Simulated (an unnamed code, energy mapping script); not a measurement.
# Spin model of TlCrO2 from collinear orders

Aim: the exchange couplings of TlCrO2 from the energies of a few collinear orders, and the ordering temperature that they give.

Method: PBE with U = 0.7 eV on Cr d, ortho-atomic projectors; plane waves, U on orthogonalised atomic orbitals unless named otherwise, collinear spin, no spin–orbit coupling, in the unnamed code.

## 1. Set-up

Symmetry: P-3m1, No. 164, trigonal system. The conventional cell has a = 3.067 Å, b = 3.067 Å, c = 6.394 Å, α = 90.00°, β = 90.00°, γ = 120.00°. Nearest to Cr lie 6 O at 2.03 Å. Nearest to Tl lie 6 O at 2.83 Å and 6 Tl at 3.07 Å. Nearest to O lie 3 Cr at 2.03 Å. invented: TlCrTe2 (P-3m1) with O for Te. Farther neighbours and most contacts between anions are not listed.

Structure file:

```cif
data_structure
_symmetry_space_group_name_H-M 'P-3m1'
_symmetry_Int_Tables_number 164
_cell_length_a 3.0672
_cell_length_b 3.0672
_cell_length_c 6.3943
_cell_angle_alpha 90.000
_cell_angle_beta 90.000
_cell_angle_gamma 120.000
_cell_volume 52.10
loop_
_atom_site_label
_atom_site_type_symbol
_atom_site_symmetry_multiplicity
_atom_site_Wyckoff_symbol
_atom_site_fract_x
_atom_site_fract_y
_atom_site_fract_z
_atom_site_occupancy
Cr1 Cr 1 b 0.00000 0.00000 0.50000 1
Tl1 Tl 1 a 0.00000 0.00000 0.00000 1
O1 O 2 d 0.66667 0.33333 0.65419 1
```

This cell was built for the study (invented: TlCrTe2 (P-3m1) with O for Te), not taken from an experiment; the compound need not form in this structure.

The cell was relaxed beforehand in the unnamed code under PBEsol with U = 3.5 eV on Cr d, ortho-atomic projectors, from parallel moments.

The U corrects the self-interaction that lets semilocal functionals spread d and f electrons too far. Its value here is typed, not computed.

## 2. Probe run

One run in the crystal's own cell, under PBE with U = 2.8 eV on Cr d, ortho-atomic projectors, shows which elements keep a moment. Transition or f elements with 0.3 μB or more enter the spin model; moments induced on other atoms do not.

File input.yaml:

```yaml
crystal:
  lattice:
    - [3.067179201, -2.45e-07, 0.0]
    - [-1.533589388, 2.656255228, 0.0]
    - [0.0, 0.0, 6.394272888]
  atoms:
    - { symbol: Cr, position: [0.0, 0.0, 0.5], spin: 3.0 }
    - { symbol: Tl, position: [0.0, 0.0, 0.0] }
    - { symbol: O, position: [0.666666667, 0.333333333, 0.654190471] }
    - { symbol: O, position: [0.333333333, 0.666666667, 0.345809529] }
magnetization:
  spin_polarized: true
kpoints:
  mp_grid: { grid: [10, 10, 4] }
hamiltonian:
  xc: pbe
  hubbard:
    sites: [{ species: Cr, l: d, u_eff: 2.8 }]
    projectors: ortho-atomic
scf:
  occupations: { method: fermi_dirac, width: 0.05 }
output:
  eigenvalues: true
```

Run with:

```
> dft run input.yaml --threads 4 --pin off --max-ram 8192MiB --backend cpu --events-out ev --progress --plain --runs-dir out
```

Numbers of over 12 decimals in the logs are rounded to 6 here.

What it wrote:

```text
Engine: dft, aarch64-unknown-linux-gnu
Pseudopotentials: kind: paw
Pseudopotential: Cr, paw, valence charge 14, recommended cutoff 420 eV (normal), Cr.paw
Pseudopotential: Tl, paw, valence charge 13, recommended cutoff 420 eV (normal), Tl.paw
Pseudopotential: O, paw, valence charge 6, recommended cutoff 420 eV (normal), O.paw
Functional definition: PBE
  parameter kappa = 0.804
  parameter beta = 0.066725
  exchange = pbe_x(kappa = kappa, mu = beta*pi^2/3)
  correlation = pbe_c(beta = beta)
Crystal: 4 atoms, lattice volume = 52.095 Å³
Basis set: ecut = 420 eV, 1017 PW (Γ)
Bands: 26, of which v1, the nominal top of the filled ones, is band 20 counted from 1 (19 counted from 0)
Symmetry: 12 space group operations
Space group: P-3m1 (ITA 164), of the structure as read, at distance tolerance 3.7e-5 Å
Magnetic group: BNS 164.85 (UNI 1315), of the structure as read, at distance tolerance 3.7e-5 Å
k-points: 50 of 400
Non-local potential: Cr, projectors of the file, l = 0: 3, l = 1: 2, l = 2: 3, l = 3: 1
Non-local potential: Tl, projectors of the file, l = 0: 2, l = 1: 2, l = 2: 2, l = 3: 1
Non-local potential: O, projectors of the file, l = 0: 2, l = 1: 2, l = 2: 1
PAW form: soft (Blöchl's): semilocal exchange-correlation on the pseudo side does not see the compensation charge
PAW one-centre angular grid: Cr, 590 points (default); XC on 64 Gauss nodes
PAW one-centre angular grid: Tl, 590 points (default); XC on 64 Gauss nodes
PAW one-centre angular grid: O, 110 points (default); XC on 64 Gauss nodes
Initial density: superposition of atomic densities (chi_scale 0.1, normalization cell, long waves kept (reshape's long-wave potential 0.94 eV rms))
Starting moments: Σ|m| = 3 μB on 1 of 4 sites
Initial wavefunctions: pseudopotential atomic-orbital guess
Functional: x = pbe(κ = 0.804, μ = 0.219515), c = pbe(β = 0.066725)
SCF iter   1: F=—  HF=-15957.890139 eV  |F-HF|=—  |Δ(HF+E_count)|=         —  Δρ=1.36e-1 (↑1.36e-1 ↓3.86e-2)  dr2=3.60e1  dr2_m=1.82e0  M=1.698 μB ∫|m|=2.315 μB  β_m=0.30  ethr=3.10e-3  ⟨swp⟩=6.0  Hψ=10682  notcnv=0
preconditioner: auto → Kerker (q_TF=auto, 2.600 Å⁻¹)  [metal: Δε(μ)=0.020 eV  Ē_g=13.510 eV  σ=0.050 eV  W_gap=0.10  n_scr=22 (ndim 8)  ℏωp=28.6 eV  f_vac=0.000  D(μ)=4.42/eV (n_scr^D=48)]
spin=Collinear: Kerker preconditioning applied to the charge; magnetization (m = ρ↑ − ρ↓) channel mixes plain (no charge-response kernel on spin).
SCF iter   2: F=—  HF=-15955.754237 eV  |F-HF|=—  |Δ(HF+E_count)|=    2.14e0  Δρ=4.11e-2 (↑4.11e-2 ↓2.85e-2)  dr2=6.85e0  dr2_m=1.47e-1  M=2.337 μB ∫|m|=3.119 μB  β_m=1.00  ethr=3.10e-3  ⟨swp⟩=2.6  Hψ=6054  notcnv=0  defer=77
[...]
SCF iter  13: F=—  HF=-15955.447067 eV  |F-HF|=—  |Δ(HF+E_count)|=   1.42e-6  Δρ=1.19e-5 (↑1.19e-5 ↓9.82e-6)  dr2=3.93e-7  dr2_m=1.17e-8  M=2.960 μB ∫|m|=3.190 μB  β_m=0.94  ethr=1.68e-8  ⟨swp⟩=2.1  Hψ=3794  notcnv=0  defer=101
SCF iter  14: F=—  HF=-15955.447067 eV  |F-HF|=—  |Δ(HF+E_count)|=   1.03e-7  Δρ=6.75e-6 (↑6.66e-6 ↓6.75e-6)  dr2=1.04e-7  dr2_m=1.14e-9  M=2.960 μB ∫|m|=3.190 μB  β_m=0.97  ethr=2.56e-10  ⟨swp⟩=7.1  Hψ=8170  notcnv=0
iter 15 met the thresholds in force, and the SCF goes on: an eigenvalue changes by 0.90 meV, over its tolerance of 0.50 meV (output.eigenvalues, Limitations)
SCF iter  15: F=-15955.447067 eV  HF=-15955.447067 eV  |F-HF|=2.12e-8  |Δ(HF+E_count)|=  9.46e-10  Δρ=4.04e-6 (↑4.04e-6 ↓1.86e-6)  dr2=2.65e-8  dr2_m=7.64e-10  M=2.960 μB ∫|m|=3.190 μB  β_m=0.98  ethr=2.56e-10  ⟨swp⟩=2.5  Hψ=5904  notcnv=0
SCF iter  16: F=-15955.447067 eV  HF=-15955.447067 eV  |F-HF|=2.94e-9  |Δ(HF+E_count)|=   1.10e-9  Δρ=1.13e-6 (↑1.13e-6 ↓6.75e-7)  dr2=3.12e-9  dr2_m=3.78e-11  M=2.960 μB ∫|m|=3.190 μB  ethr=6.79e-11  ⟨swp⟩=1.0  Hψ=5670  notcnv=0
SCF 1 converged in 16 iterations: F = -15955.447067 eV  dr2 = 3.12e-9
[...]
SCF converged after 16 iterations
an eigenvalue changed by more than its tolerance at an iteration that met the thresholds in force, so the SCF went on 1 time: the last check found none over its tolerance
Magnetization: 2.9602 μB (20.9801 up, 18.0199 down)
Absolute magnetization: 3.1909 μB (∫|ρ↑−ρ↓|, with the PAW one-centre terms)
Spin contamination: 0.0536 ħ² per cell (⟨S²⟩ above its minimum at these occupations)
Per-site moments (μB) at R_I (Å): [(2.491420, 0.836056), (0.013188, 1.168567), (-0.045143, 0.836056), (-0.045143, 0.836056)]
Free energy (F): -15955.447067 eV
Harris-Foulkes:  -15955.447067 eV  (|F-HF|=2.94e-9)
Internal energy: -15955.442803 eV  (E = F + TS)
E sigma→0 (E₀):  -15955.444935 eV
Entropy (-TS):   -0.004263 eV (-1.066 meV/atom)
Fermi energy:    11.730058 eV
--- Per-component energies (eV) ---
  E_band       = -177.999344
  E_kinetic    = 1023.970501
  E_local      = -3230.252266  (includes V_loc(G=0)·N_el)
  E_nonlocal   = 494.270368
  E_hartree    = 1313.266290
  E_xc         = -518.110413
  E_vxc        = -508.598820  (∫ρ·V_xc dr)
  E_hubbard    = 1.539294  (on-site DFT+U / exact-exchange correction)
  E_vhub       = -3.012070  (the Hubbard potential's part of the band-sum identity)
  E_paw        = -11674.583348  (= ΣΔE_a)
  E_vpaw       = -580.912680  (= ΣTr[D̂ρ^β])
  E_aug_tail   = 0.005084  (compensation charges beyond the density's cutoff)
  E_ewald      = -3365.548312
  E_smearing   = -0.004263  (= −TS)
  E_closure    = 0.000000  (closes the sum)
  Σ components = -15955.447067   (vs F -15955.447067, Δ=0.00e0)
--- Band table (eV; the first three rows and the last of 100) ---
  k-point 0 ↑: bands = [... 16 lower, 9.8946, 9.8946, 10.2669, 10.2669, 11.5755, 15.3644, 15.3644, 15.5804, ... 2 higher]
  k-point 1 ↑: bands = [... 16 lower, 9.8873, 9.9190, 10.2868, 10.2868, 11.5257, 14.8479, 15.3558, 15.3558, ... 2 higher]
  k-point 2 ↑: bands = [... 16 lower, 9.8804, 10.3053, 10.3053, 11.0089, 11.3421, 14.0573, 15.3468, 15.3468, ... 2 higher]
  k-point 49 ↓: bands = [... 16 lower, 9.1868, 10.7164, 13.2328, 14.5765, 15.1130, 15.9725, 16.0625, 16.5194, ... 2 higher]
Occupation matrices written to <dir>
```

Wall time 4.2 s (4 threads of Arm Neoverse V1, shared host); peak memory 0.44 GiB; 15 s of CPU time.

In the SCF lines HF is the Harris–Foulkes energy and dr2 the Hartree energy of the density residual, in eV; the loop may stop once dr2 is under the threshold and the program's other checks hold. Hψ counts applications of the Hamiltonian.

Spin moment in the sphere by atom:

```
atom  spin moment in the sphere (μB)
 Cr1                            2.49
 Tl2                            0.01
  O3                           -0.05
  O4                           -0.05
```

The run ends ferromagnetic; Cr carries the moments.

## 3. A run to fix the orbital filling

A corrected shell can settle in several orbital fillings. One parallel run, with an occupation width a fifth wider than the orders use, therefore is to supply the occupation matrices. All orders start from them.

input.yaml, the sections that differ from step 2:

```yaml
kpoints:
  mp_grid: { grid: [12, 12, 5] }
hamiltonian:
  xc: pbe
  hubbard:
    sites: [{ species: Cr, l: d, u_eff: 0.7 }]
    projectors: ortho-atomic
scf:
  occupations: { method: fermi_dirac, width: 0.06 }
# crystal, magnetization, output: as in step 2
```

What it wrote:

```text
[...]
Crystal: 4 atoms, lattice volume = 52.095 Å³
Basis set: ecut = 420 eV, 1017 PW (Γ)
Bands: 26, of which v1, the nominal top of the filled ones, is band 20 counted from 1 (19 counted from 0)
Symmetry: 12 space group operations
[...]
k-points: 81 of 720
[...]
Starting moments: Σ|m| = 3 μB on 1 of 4 sites
[...]
SCF iter   1: F=—  HF=-15960.340629 eV  |F-HF|=—  |Δ(HF+E_count)|=         —  Δρ=1.65e-1 (↑1.65e-1 ↓3.90e-2)  dr2=4.74e1  dr2_m=2.88e0  M=1.474 μB ∫|m|=1.820 μB  β_m=0.30  ethr=3.10e-3  ⟨swp⟩=6.0  Hψ=17196  notcnv=0
[...]
SCF iter  15: F=-15956.672087 eV  HF=-15956.672087 eV  |F-HF|=3.47e-9  |Δ(HF+E_count)|=   1.10e-8  Δρ=1.94e-6 (↑1.94e-6 ↓7.44e-7)  dr2=4.24e-9  dr2_m=2.46e-10  M=2.833 μB ∫|m|=3.002 μB  ethr=2.56e-10  ⟨swp⟩=6.4  Hψ=11511  notcnv=0
SCF 1 converged in 15 iterations: F = -15956.672087 eV  dr2 = 4.24e-9
[...]
SCF converged after 15 iterations
Magnetization: 2.8328 μB (20.9164 up, 18.0836 down)
Absolute magnetization: 3.0023 μB (∫|ρ↑−ρ↓|, with the PAW one-centre terms)
[...]
Per-site moments (μB) at R_I (Å): [(2.383894, 0.836056), (0.00473976, 1.168567), (-0.025942, 0.836056), (-0.025942, 0.836056)]
Free energy (F): -15956.672087 eV
[...]
Internal energy: -15956.657004 eV  (E = F + TS)
E sigma→0 (E₀):  -15956.664546 eV
Entropy (-TS):   -0.015083 eV (-3.771 meV/atom)
Fermi energy:    12.071007 eV
[...]
--- Band table (eV; the first three rows and the last of 162) ---
  k-point 0 ↑: bands = [... 16 lower, 10.0590, 10.0590, 10.7247, 10.7247, 12.0689, 15.1239, 15.1239, 15.5330, ... 2 higher]
  k-point 1 ↑: bands = [... 16 lower, 10.0725, 10.0725, 10.7212, 10.7212, 12.0432, 15.0372, 15.1177, 15.1177, ... 2 higher]
  k-point 2 ↑: bands = [... 16 lower, 10.0936, 10.6495, 10.7153, 10.7153, 11.9753, 14.2114, 15.1078, 15.1078, ... 2 higher]
  k-point 80 ↓: bands = [... 16 lower, 8.8703, 10.9012, 13.7200, 13.7200, 14.1606, 15.2309, 15.2309, 16.0104, ... 2 higher]
Occupation matrices written to <dir>
```

It took 5.2 s on 4 threads; peak memory 0.5 GiB.

Read from the output:

* final state: ferromagnetic
* electrons in the corrected shells: 4.400 e
* largest moment: 2.384 μB

## 4. Order 1: parallel, cell A of 8 atoms

The parallel order is the zero of energy for this cell and mesh.

File input.yaml:

```yaml
crystal:
  lattice:
    - [-3.067179201, 2.45e-07, 0.0]
    - [4.25e-07, 5.312510211, 0.0]
    - [1.533589388, -2.656255228, -6.394272888]
  atoms:
    - { symbol: Cr, position: [0.75, 0.75, 0.5], spin: 3.0 }
    - { symbol: Cr, position: [0.25, 0.25, 0.5], spin: 3.0 }
    - { symbol: Tl, position: [0.0, 0.0, 0.0] }
    - { symbol: Tl, position: [0.5, 0.5, 0.0] }
    - { symbol: O, position: [0.172904764, 0.839571431, 0.345809529] }
    - { symbol: O, position: [0.672904764, 0.339571431, 0.345809529] }
    - { symbol: O, position: [0.827095236, 0.160428569, 0.654190471] }
    - { symbol: O, position: [0.327095236, 0.660428569, 0.654190471] }
magnetization:
  spin_polarized: true
kpoints:
  mp_grid: { grid: [11, 7, 11] }
hamiltonian:
  xc: pbe
  hubbard:
    sites:
      - { species: Cr, l: d, u_eff: 0.7 }
      - { site: 0, l: d, u_eff: 0.7, starting_ns: [{ spin: up, occupation_matrix: cr1_major }, { spin: down, occupation_matrix: cr1_minor }] }
      - { site: 1, l: d, u_eff: 0.7, starting_ns: [{ spin: up, occupation_matrix: cr1_major }, { spin: down, occupation_matrix: cr1_minor }] }
    projectors: ortho-atomic
    occupation_matrices:
      cr1_major:
        matrix:
          - [0.925, 0.0, 0.0, 0.0, 0.0]
          - [0.0, 0.616, 0.0, 0.0, 0.296]
          - [0.0, 0.0, 0.616, 0.296, 0.0]
          - [0.0, 0.0, 0.296, 0.719, 0.0]
          - [0.0, 0.296, 0.0, 0.0, 0.719]
      cr1_minor:
        matrix:
          - [0.098, 0.0, 0.0, 0.0, 0.0]
          - [0.0, 0.184, 0.0, 0.0, -0.077]
          - [0.0, 0.0, 0.184, -0.077, 0.0]
          - [0.0, 0.0, -0.077, 0.17, 0.0]
          - [0.0, -0.077, 0.0, 0.0, 0.17]
scf:
  occupations: { method: fermi_dirac, width: 0.05 }
output:
  eigenvalues: true
  write_density: true
  write_potential: true
  elf: true
  volumetric_format: npy
```

What it wrote:

```text
[...]
Crystal: 8 atoms, lattice volume = 104.191 Å³
Basis set: ecut = 420 eV, 2041 PW (Γ)
Bands: 51, of which v1, the nominal top of the filled ones, is band 39 counted from 1 (38 counted from 0)
Symmetry: 8 space group operations
[...]
k-points: 234 of 847
[...]
Starting moments: Σ|m| = 6 μB on 2 of 8 sites
[...]
SCF iter   1: F=—  HF=-31920.789482 eV  |F-HF|=—  |Δ(HF+E_count)|=         —  Δρ=1.62e-1 (↑1.62e-1 ↓3.87e-2)  dr2=9.13e1  dr2_m=5.55e0  M=3.037 μB ∫|m|=3.653 μB  β_m=0.30  ethr=3.10e-3  ⟨swp⟩=7.2  Hψ=88206  notcnv=0  defer=20
[...]
SCF iter  16: F=-31913.342571 eV  HF=-31913.342571 eV  |F-HF|=8.42e-9  |Δ(HF+E_count)|=   9.98e-9  Δρ=2.46e-6 (↑2.46e-6 ↓9.76e-7)  dr2=1.36e-8  dr2_m=7.57e-10  M=5.701 μB ∫|m|=6.016 μB  ethr=9.20e-11  ⟨swp⟩=1.0  Hψ=54922  notcnv=0
SCF 1 converged in 16 iterations: F = -31913.342571 eV  dr2 = 1.36e-8
[...]
SCF converged after 16 iterations
[...]
Magnetization: 5.7012 μB (41.8506 up, 36.1494 down)
Absolute magnetization: 6.0172 μB (∫|ρ↑−ρ↓|, with the PAW one-centre terms)
[...]
Per-site moments (μB) at R_I (Å): [(2.385794, 0.836056), (2.385794, 0.836056), (0.010286, 1.168567), (0.010286, 1.168567), (-0.025520, 0.836056), (-0.025520, 0.836056), (-0.025520, 0.836056), (-0.025520, 0.836056)]
Free energy (F): -31913.342571 eV
[...]
Internal energy: -31913.320286 eV  (E = F + TS)
E sigma→0 (E₀):  -31913.331428 eV
Entropy (-TS):   -0.022285 eV (-2.786 meV/atom)
Fermi energy:    12.068828 eV
[...]
--- Specified on-site occupations, and those of the state reported ---
  electrons in the specified blocks: 8.8020 specified, 8.8001 found
  site 0 (l=d) ↑: largest change of an orbital's occupation 0.0022; electrons 3.5950 specified, 3.5947 found; spectral distance 0.0029
[...]
site 1 (l=d) ↓: largest change of an orbital's occupation 0.0010; electrons 0.8060 specified, 0.8054 found; spectral distance 0.0010
[...]
--- Band table (eV; the first three rows and the last of 468) ---
  k-point 0 ↑: bands = [... 35 lower, 10.0661, 10.2474, 10.7290, 10.7295, 11.3065, 11.3540, 11.9564, 12.0766, ... 8 higher]
  k-point 1 ↑: bands = [... 35 lower, 10.0695, 10.4277, 10.7282, 10.7287, 11.3065, 11.3640, 11.9551, 12.0712, ... 8 higher]
  k-point 2 ↑: bands = [... 35 lower, 10.0776, 10.7036, 10.7260, 10.7265, 11.3066, 11.3962, 11.9507, 12.0553, ... 8 higher]
  k-point 233 ↓: bands = [... 35 lower, 10.2490, 11.9859, 12.2264, 14.0502, 14.2828, 15.0758, 15.1040, 15.1740, ... 8 higher]
Occupation matrices written to <dir>
```

It took 79 s on 4 threads; peak memory 2 GiB; 5.1 min of CPU time.

Spin moment in the sphere by atom:

```csv
atom,spin moment in the sphere (μB)
Cr1,2.39
Cr2,2.39
Tl3,0.01
Tl4,0.01
O5,-0.03
O6,-0.03
O7,-0.03
O8,-0.03
```

The run ends ferromagnetic.

Spin density in the ab plane at fractional z = 0.000, with atoms of Tl within 0.2 Å of it.

Values in units of 1e-3 e/Å³, 24 rows by 16 columns, each cell a mean:
```
 3.1  2.8  2.2  1.8  1.1  0.4  0.0 -0.1 -0.2 -0.2  0.1  0.3  1.1  1.8  2.3  2.8
 2.8  2.5  2.0  1.4  0.8  0.3  0.1 -0.1 -0.2  0.0  0.1  0.4  0.8  1.4  2.0  2.6
 1.9  1.8  1.3  1.1  0.7  0.5  0.3  0.2  0.1  0.2  0.3  0.5  0.8  1.1  1.4  1.8
 1.2  1.1  1.0  0.9  0.8  0.6  0.4  0.4  0.3  0.4  0.4  0.6  1.0  1.0  1.1  1.2
 0.9  0.9  1.0  0.8  0.7  0.7  0.5  0.5  0.5  0.6  0.5  0.7  0.8  1.0  1.1  0.9
 0.8  0.8  0.8  0.7  0.7  0.8  0.7  0.7  0.8  0.7  0.8  0.8  0.7  0.8  0.9  0.8
 0.6  0.5  0.6  0.7  0.7  0.8  1.0  0.9  0.9  0.8  1.1  1.0  0.8  0.7  0.5  0.6
 0.2  0.4  0.5  0.6  0.8  0.9  1.0  1.0  1.1  1.1  1.1  1.0  1.0  0.6  0.4  0.5
 0.2  0.2  0.3  0.5  0.7  1.0  1.2  1.7  1.8  1.7  1.3  1.1  0.8  0.5  0.3  0.2
-0.1 -0.1  0.1  0.4  0.8  1.4  1.9  2.5  2.7  2.5  2.0  1.4  0.8  0.4  0.1  0.0
-0.2 -0.1  0.0  0.4  1.0  1.8  2.3  2.8  3.1  2.8  2.3  1.8  1.1  0.3  0.1 -0.2
-0.3 -0.2  0.0  0.4  1.1  2.0  2.4  2.7  2.9  2.7  2.4  2.0  1.1  0.4  0.0 -0.3
-0.3 -0.2  0.1  0.3  1.1  1.8  2.3  2.8  3.1  2.8  2.3  1.9  1.1  0.4  0.0 -0.2
-0.2  0.0  0.1  0.4  0.8  1.4  2.0  2.6  2.8  2.5  2.0  1.4  0.8  0.4  0.1 -0.1
 0.1  0.1  0.3  0.5  0.8  1.1  1.3  1.8  1.9  1.8  1.3  1.1  0.7  0.5  0.3  0.2
 0.2  0.4  0.4  0.6  1.0  1.0  1.1  1.2  1.1  1.1  1.0  0.9  0.8  0.6  0.4  0.4
 0.6  0.6  0.4  0.7  0.8  1.0  1.1  0.9  0.9  0.9  1.0  0.8  0.7  0.7  0.5  0.5
 0.8  0.7  0.9  0.8  0.7  0.8  0.9  0.8  0.8  0.8  0.8  0.8  0.7  0.7  0.8  0.7
 0.9  0.9  1.1  1.0  0.8  0.7  0.5  0.6  0.6  0.5  0.6  0.7  0.7  0.8  1.0  0.9
 1.1  1.1  1.1  1.0  1.0  0.6  0.4  0.4  0.3  0.4  0.5  0.6  0.8  0.9  1.0  1.1
 1.8  1.7  1.3  1.1  0.8  0.5  0.3  0.2  0.1  0.2  0.3  0.5  0.7  1.0  1.2  1.7
 2.7  2.5  1.9  1.4  0.8  0.4  0.1  0.0 -0.1  0.0  0.1  0.4  0.8  1.4  1.9  2.5
 3.1  2.8  2.2  1.8  1.0  0.3  0.1 -0.1 -0.2 -0.1  0.1  0.4  1.0  1.8  2.2  2.8
 2.9  2.7  2.4  2.1  1.1  0.3 -0.1 -0.3 -0.4 -0.3 -0.1  0.3  1.1  2.1  2.4  2.7
```
Columns run along a (3.1 Å), rows up along b (5.3 Å). Atoms in or near the plane, at fractional coordinates: Tl at (0.00, 0.00), Tl at (0.50, 0.50).

ELF in the ab plane at fractional z = 0.000, with atoms of Tl within 0.2 Å of it. It is the smooth field of the valence electrons, not physical close to the nuclei.

Values, 24 rows by 16 columns, each cell a mean:
```
0.01 0.01 0.06 0.24 0.40 0.39 0.32 0.24 0.20 0.24 0.32 0.39 0.40 0.24 0.06 0.01
0.07 0.10 0.20 0.34 0.41 0.37 0.30 0.23 0.18 0.23 0.30 0.37 0.41 0.34 0.20 0.10
0.27 0.30 0.36 0.40 0.38 0.33 0.27 0.20 0.17 0.20 0.27 0.33 0.38 0.40 0.36 0.30
0.39 0.39 0.39 0.37 0.32 0.27 0.22 0.18 0.17 0.18 0.22 0.27 0.32 0.37 0.39 0.40
0.35 0.35 0.32 0.28 0.25 0.21 0.19 0.19 0.19 0.19 0.19 0.21 0.25 0.28 0.32 0.35
0.27 0.26 0.24 0.22 0.20 0.21 0.23 0.25 0.26 0.25 0.23 0.21 0.21 0.22 0.24 0.26
0.20 0.19 0.19 0.21 0.24 0.27 0.31 0.33 0.34 0.33 0.31 0.27 0.24 0.21 0.19 0.19
0.16 0.18 0.21 0.26 0.31 0.36 0.39 0.40 0.41 0.40 0.39 0.36 0.31 0.26 0.21 0.18
0.17 0.20 0.27 0.32 0.38 0.41 0.38 0.32 0.29 0.32 0.37 0.41 0.38 0.32 0.27 0.20
0.19 0.23 0.30 0.37 0.41 0.35 0.21 0.11 0.09 0.11 0.21 0.35 0.41 0.37 0.30 0.23
0.19 0.24 0.31 0.39 0.40 0.25 0.07 0.01 0.03 0.01 0.07 0.25 0.40 0.39 0.31 0.24
0.20 0.24 0.32 0.40 0.38 0.20 0.03 0.01 0.08 0.01 0.03 0.20 0.38 0.40 0.32 0.24
0.19 0.24 0.32 0.39 0.40 0.24 0.07 0.01 0.04 0.01 0.07 0.24 0.40 0.39 0.32 0.24
0.19 0.23 0.30 0.37 0.41 0.34 0.20 0.10 0.08 0.10 0.20 0.34 0.41 0.37 0.30 0.23
0.17 0.21 0.27 0.33 0.39 0.40 0.36 0.30 0.26 0.30 0.36 0.40 0.39 0.33 0.27 0.21
0.16 0.18 0.22 0.27 0.32 0.37 0.40 0.40 0.41 0.40 0.40 0.37 0.32 0.27 0.22 0.18
0.19 0.19 0.19 0.21 0.24 0.28 0.32 0.34 0.34 0.34 0.32 0.28 0.24 0.21 0.19 0.19
0.26 0.26 0.23 0.21 0.20 0.21 0.24 0.26 0.27 0.26 0.24 0.21 0.20 0.21 0.23 0.26
0.35 0.34 0.31 0.28 0.24 0.21 0.19 0.19 0.20 0.19 0.19 0.21 0.24 0.28 0.31 0.34
0.39 0.39 0.39 0.36 0.31 0.26 0.22 0.18 0.17 0.18 0.22 0.26 0.31 0.36 0.39 0.39
0.29 0.31 0.37 0.40 0.38 0.32 0.26 0.20 0.17 0.20 0.26 0.32 0.38 0.40 0.37 0.31
0.09 0.12 0.22 0.35 0.41 0.36 0.29 0.22 0.18 0.22 0.29 0.36 0.41 0.35 0.22 0.12
0.01 0.02 0.08 0.25 0.40 0.39 0.31 0.24 0.20 0.24 0.31 0.39 0.40 0.25 0.08 0.02
0.11 0.01 0.03 0.19 0.38 0.40 0.32 0.24 0.19 0.24 0.32 0.40 0.38 0.19 0.03 0.01
```
Columns run along a (3.1 Å), rows up along b (5.3 Å). Atoms in or near the plane, at fractional coordinates: Tl at (0.00, 0.00), Tl at (0.50, 0.50).

(Continued in part 2 of 3.)

[Logs and program files are shortened in this print: banners, set-up blocks, solver, clock and traceback lines can be left out without a mark of their own.]

[Logs are printed without paths, hosts, clocks, repeated set-up lines and the standing remarks that a program may print on its own settings, such as how far it seeks lower states.]

[Hosts, paths, dates, database ids (printed as entryN), source tags and the programs' standing remarks are cut or masked in the printed files.]

[Where a cell is said to come from a database of computed structures, the database is the Materials Project.]
